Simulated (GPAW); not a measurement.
# Dielectric function and optical constants of BaCd2N2 (model structure)

Aim: the dielectric function of BaCd2N2 (model structure), and the optical constants that follow from it. The structure is a model built here, which may or may not match a known phase. It was built so: All P replaced by N and Zn replaced by Cd in the I4/mmm structure of BaZn2P2. The cell given below was relaxed beforehand with the unnamed code.

Calculated with GPAW 26.7.0; DFT, PBE, plane-wave PAW (GPAW data sets), scalar-relativistic, RPA, optical limit.

Most raw output is cut from this account.

## (1) Starting point

Symmetry: I4/mmm, No. 139, tetragonal system. Conventional cell: a = 3.925 Å, b = 3.925 Å, c = 12.189 Å, α = 90.00°, β = 90.00°, γ = 90.00°. Nearest to Ba lie 8 N at 3.22 Å. Cd has 4 N at 2.42 Å nearest. Nearest to N lie 4 Cd at 2.42 Å and 4 Ba at 3.22 Å. All P replaced by N and Zn replaced by Cd in the I4/mmm structure of BaZn2P2. Farther neighbours and most contacts between anions are not listed.

## (2) Ground state

The self-consistent density comes first; it also tells whether there is a gap, which decides the occupations and the need for a Drude term.

This step: DFT, PBE, plane-wave PAW (GPAW data sets), scalar-relativistic, ground state (GPAW 26.7.0).

File gs.py:

```python
from ase import Atoms
from ase.dft.bandgap import bandgap
from gpaw import GPAW, PW, FermiDirac

atoms = Atoms(['Ba', 'Cd', 'Cd', 'N', 'N'],
              cell=[[-1.96239803, 1.96239803, 6.09432827],
                    [1.96239803, -1.96239803, 6.09432827],
                    [1.96239803, 1.96239803, -6.09432827]],
              scaled_positions=[[0.00000000, 0.00000000, 0.00000000],
                                [0.25000000, 0.75000000, 0.50000000],
                                [0.75000000, 0.25000000, 0.50000000],
                                [0.63437911, 0.63437911, 1.00000000],
                                [0.36562089, 0.36562089, 1.00000000]],
              pbc=[True, True, True])
atoms.calc = GPAW(mode=PW(400), xc='PBE', kpts={'size': (8, 8, 8), 'gamma': True},
                  occupations=FermiDirac(0.05), maxiter=150, txt='gs.txt')
print('energy (eV)', atoms.get_potential_energy())
print('Fermi level (eV)', atoms.calc.get_fermi_level())
print('valence electrons', atoms.calc.get_number_of_electrons())
print('gap (eV)', bandgap(atoms.calc, output=None)[0])
print('direct gap (eV)', bandgap(atoms.calc, direct=True, output=None)[0])
atoms.calc.write('gs.gpw')
```

Started as:

```sh
$ OMP_NUM_THREADS=1 python gs.py
```

The job ended after 85 s (1 thread of Arm Neoverse V2, shared host; peak memory 0.25 GiB).

Numbers from this step:

```
energy       : -15.57 eV
Fermi energy : 7.889 eV
electrons    : 44
```

There are states at the Fermi level within the smearing, so the occupations stay smeared and the carriers get a Drude term.

## (3) Bands for the response

The response needs many more empty bands than the density does.

This step: DFT, PBE, plane-wave PAW (GPAW data sets), scalar-relativistic, bands at fixed density (GPAW 26.7.0).

File nscf.py:

```python
from ase.dft.bandgap import bandgap
from gpaw import GPAW, FermiDirac

calc = GPAW('gs.gpw').fixed_density(kpts={'size': (12, 12, 12), 'gamma': True}, nbands=52, convergence={'bands': 46},
                                    occupations=FermiDirac(0.05), txt='nscf.txt')
print('gap (eV)', bandgap(calc, output=None)[0])
print('direct gap (eV)', bandgap(calc, direct=True, output=None)[0])
calc.write('full.gpw', mode='all')
```

Started as:

```sh
$ OMP_NUM_THREADS=1 python nscf.py
```

Run time: 7.3 min. Hardware: 1 thread; peak memory 0.52 GiB.

## (4) Dielectric function, RPA

Local fields let the induced charge screen the field inside the cell, which as a rule lowers ε, most along directions where the density is uneven.

This step: DFT, PBE, plane-wave PAW (GPAW data sets), scalar-relativistic, RPA, optical limit (GPAW 26.7.0).

File df.py:

```python
from gpaw.response.df import DielectricFunction

df = DielectricFunction('full.gpw', frequencies={'type': 'nonlinear', 'domega0': 0.03, 'omega2': 8},
                        ecut=30,
                        eta=0.15,
                        nbands=46,
                        rate=0.1,
                        txt='df.txt')
for direction in ['x', 'z']:
    df.get_dielectric_function(xc='RPA', direction=direction, filename=f'df_{direction}.csv')
```

Started as:

```sh
$ OMP_NUM_THREADS=1 python df.py
```

It took 1.9 min on 1 thread; peak memory 0.38 GiB.

Some rows of df_x.csv (energy; Re and Im without local fields; Re and Im with them):

```text
0.000000, 28.793268, 0.000000, 27.964614, 0.000000
0.460735, 13.415865, 4.398706, 12.562010, 4.308807
0.943989, 12.429570, 4.870285, 11.541869, 4.635105
1.451455, 13.619153, 7.619013, 12.689519, 6.997170
1.984998, 5.776932, 8.416770, 5.372638, 7.965064
2.546682, 6.376021, 5.912586, 5.794470, 5.478087
3.138794, 6.113522, 7.205432, 5.659583, 6.534134
3.763875, 3.981013, 8.324967, 3.830722, 7.605343
4.424758, 1.970328, 6.499764, 1.837657, 5.895028
5.124608, 3.176680, 6.284938, 3.147834, 5.313740
5.866977, 1.639947, 6.855963, 2.207745, 6.044035
6.655862, -0.584533, 5.343572, -0.196188, 5.313137
7.495775, -0.801762, 3.900372, -0.662207, 4.020630
8.391833, -0.542155, 3.043980, -0.461111, 2.984264
9.349861, -0.572471, 2.327169, -0.514726, 2.361509
10.376517, -0.431422, 1.652997, -0.511351, 1.737617
11.479449, -0.051254, 1.123228, -0.192513, 1.200445
12.667487, 0.454706, 0.977173, 0.189162, 1.036929
13.950874, 1.238152, 1.304471, 0.556706, 0.963997
15.341572, 0.601733, 1.559050, 0.462770, 0.983588
```

Sum at mesh points, not converged in k. Im ε against photon energy; read off at these points:

```csv
photon energy (eV),E ∥ x,E ∥ z
0.50,4.31,5.23
1.00,4.62,4.29
1.50,7.98,4.31
1.70,10.6,5.12
2.00,7.84,6.02
2.50,5.44,6.86
3.00,6.42,6.67
3.50,7.20,8.17
3.68,7.58,8.78
3.72,7.63,8.67
4.00,7.21,6.44
4.50,5.68,2.80
5.00,4.85,2.22
5.50,5.81,2.76
6.00,6.51,4.41
6.12,6.87,4.75
6.50,5.64,5.39
6.76,5.19,6.21
7.00,4.83,5.43
7.50,4.01,3.44
8.00,3.33,2.92
8.50,2.97,2.27
9.00,2.62,1.95
9.50,2.36,1.89
10.00,2.07,2.21
10.50,1.71,2.90
11.00,1.38,2.70
11.50,1.20,2.06
12.00,1.03,1.74
12.50,1.06,1.79
13.00,0.980,1.75
13.50,0.962,1.38
14.00,0.988,1.29
14.50,1.04,1.19
15.00,1.07,1.20
15.50,0.964,1.08
16.00,0.942,1.07
16.50,0.966,1.11
```

Values under 1 per cm are given as 1; sum at mesh points, not converged in k. The absorption coefficient by photon energy:

```csv
photon energy (eV),E ∥ x (1/cm),E ∥ z (1/cm)
1.01,68632,73099
1.99,2.9e5,2.0e5
3.02,3.7e5,4.0e5
3.98,6.2e5,7.7e5
4.98,5.8e5,3.5e5
6.02,9.6e5,6.4e5
6.99,1.2e6,1.2e6
8.03,1.2e6,9.7e5
9.02,1.2e6,8.0e5
10.03,1.2e6,8.1e5
11.03,1.1e6,1.3e6
12.02,8.6e5,1.1e6
13.00,8.1e5,1.2e6
14.04,7.7e5,1.1e6
14.96,9.2e5,1.1e6
16.03,8.5e5,9.9e5
```

The reflectivity at normal incidence has structure finer than the step of the table below, so its rows give means over 0.5 eV, whole bins alone (the curve runs from 0.305 to 16.9 eV). Peaks (eV: height): E ∥ x 1.63: 37.7, 3.76: 31.4, 6.33: 34.2; E ∥ z 3.94: 37.9, 7.04: 34.7, 11.25: 22.9, 13.17: 19.0.

Sum at mesh points, not converged in k. Table of reflectivity at normal incidence by photon energy; means over each step:

```csv
photon energy (eV),E ∥ x (%),E ∥ z (%)
1.0,32.0,27.6
1.5,35.8,27.8
2.0,32.0,29.5
2.5,26.7,29.6
3.0,28.2,29.1
3.5,30.2,33.2
4.0,31.1,36.4
4.5,27.4,21.3
5.0,23.9,12.2
5.5,27.2,15.3
6.0,30.5,21.3
6.5,33.4,26.1
7.0,33.2,32.9
7.5,32.0,27.4
8.0,31.4,23.1
8.5,28.4,20.0
9.0,28.6,15.1
9.5,27.5,11.9
10.0,27.9,12.7
10.5,27.0,18.1
11.0,25.3,21.9
11.5,21.7,21.2
12.0,16.8,18.2
12.5,13.4,15.2
13.0,11.6,18.6
13.5,9.14,17.2
14.0,7.67,14.8
14.5,8.40,13.2
15.0,9.22,12.6
15.5,8.21,11.7
16.0,7.38,10.1
16.5,7.16,9.97
```

Sum at mesh points, not converged in k. The loss function −Im 1/ε at q → 0 by energy loss; read off at these points:

```csv
energy loss (eV),E ∥ x,E ∥ z
0.50,0.0254,0.0434
1.00,0.0306,0.0477
1.50,0.0360,0.0469
2.00,0.0872,0.0610
2.50,0.0890,0.0802
3.00,0.0845,0.0967
3.50,0.0940,0.100
4.00,0.118,0.154
4.50,0.161,0.352
5.00,0.149,0.241
5.50,0.148,0.149
6.00,0.141,0.136
6.50,0.177,0.149
7.00,0.204,0.182
7.50,0.242,0.288
8.00,0.282,0.342
8.50,0.327,0.439
9.00,0.361,0.489
9.50,0.406,0.435
10.00,0.452,0.335
10.50,0.542,0.316
11.00,0.671,0.370
11.50,0.815,0.486
12.00,0.966,0.575
12.50,0.920,0.534
13.00,0.959,0.572
13.17,0.972,0.616
13.50,0.888,0.721
14.00,0.766,0.761
14.50,0.775,0.810
15.00,0.807,0.798
15.15,0.844,0.816
15.50,0.835,0.867
15.63,0.826,0.874
16.00,0.806,0.826
16.50,0.774,0.793
```

Sum at mesh points, not converged in k. Table of Im ε, E ∥ x by photon energy; read off at these points:

```csv
photon energy (eV),without local fields,with local fields
0.50,4.41,4.31
1.00,4.87,4.62
1.50,8.68,7.98
1.70,11.3,10.6
2.00,8.29,7.84
2.50,5.85,5.44
3.00,7.06,6.42
3.50,7.94,7.20
3.72,8.37,7.63
4.00,7.84,7.21
4.50,6.28,5.68
5.00,5.70,4.85
5.50,6.61,5.81
6.00,7.21,6.51
6.07,7.31,6.78
6.50,5.59,5.64
7.00,4.73,4.83
7.50,3.90,4.01
8.00,3.28,3.33
8.50,3.00,2.97
9.00,2.58,2.62
9.50,2.31,2.36
10.00,1.95,2.07
10.50,1.63,1.71
11.00,1.32,1.38
11.50,1.12,1.20
12.00,0.974,1.03
12.50,1.01,1.06
13.00,0.933,0.980
13.50,0.989,0.962
14.00,1.39,0.988
14.50,1.66,1.04
15.00,1.59,1.07
15.50,1.53,0.964
16.00,1.46,0.942
16.50,1.45,0.966
```

At chosen wavelengths:

```csv
wavelength (nm),n x,k x,R (%) x,1/α x,n z,k z,R (%) z,1/α z
1550,3.48,0.602,31.8,205 nm,2.99,0.850,28.2,145 nm
1064,3.48,0.689,32.3,123 nm,3.03,0.728,27.7,116 nm
633,2.77,1.483,32.5,34 nm,3.00,0.995,29.4,51 nm
405,2.68,1.205,28.5,27 nm,2.57,1.288,28.7,25 nm
365,2.65,1.323,29.7,22 nm,2.59,1.519,31.8,19 nm
308,2.31,1.558,31.0,16 nm,1.65,1.872,37.3,13 nm
248,2.08,1.163,23.3,17 nm,1.60,0.695,11.6,28 nm
```

A polished face would reflect 29 % of daylight and look grey (CIE x = 0.320, y = 0.331 under D65).

## (5) What came out

At this level (PBE, RPA) BaCd2N2 is a metal. The mesh is too coarse to trust the carriers' weight, the reflectivity or the colour to better than tens of per cent. A polished face would reflect 29 % of daylight and look grey (CIE x = 0.320, y = 0.331 under D65). The carriers' damping of 0.1 eV is typed, not computed; it shapes the response at the lowest energies. Spin-orbit coupling is left out although heavy atoms are present. The curves end at 17 eV, about where the summed bands run out. In this version of GPAW the matrix elements of the optical limit are incomplete, which can lower ε − 1 by up to a tenth where first-row anions or d states rule, and shift it by more in d metals. GPAW's carrier term has the form −ωp²/(ω + i·rate)², which damps like twice the rate and fails at low energy, so the curves leave the lowest energies out. The sum runs over mesh points 0.19 Å⁻¹ apart with no interpolation, so peaks are partly noise of the mesh, and the Drude plasma energy, a sum over the Fermi surface, isn't converged.

[Machine, clock and banner lines and Python warnings are left out of the logs.]

[Logs are printed without paths, hosts, clocks, repeated set-up lines and the standing remarks that a program may print on its own settings, such as how far it seeks lower states.]

[Hosts, paths, dates, database ids (printed as entryN), source tags and the programs' standing remarks are cut or masked in the printed files.]
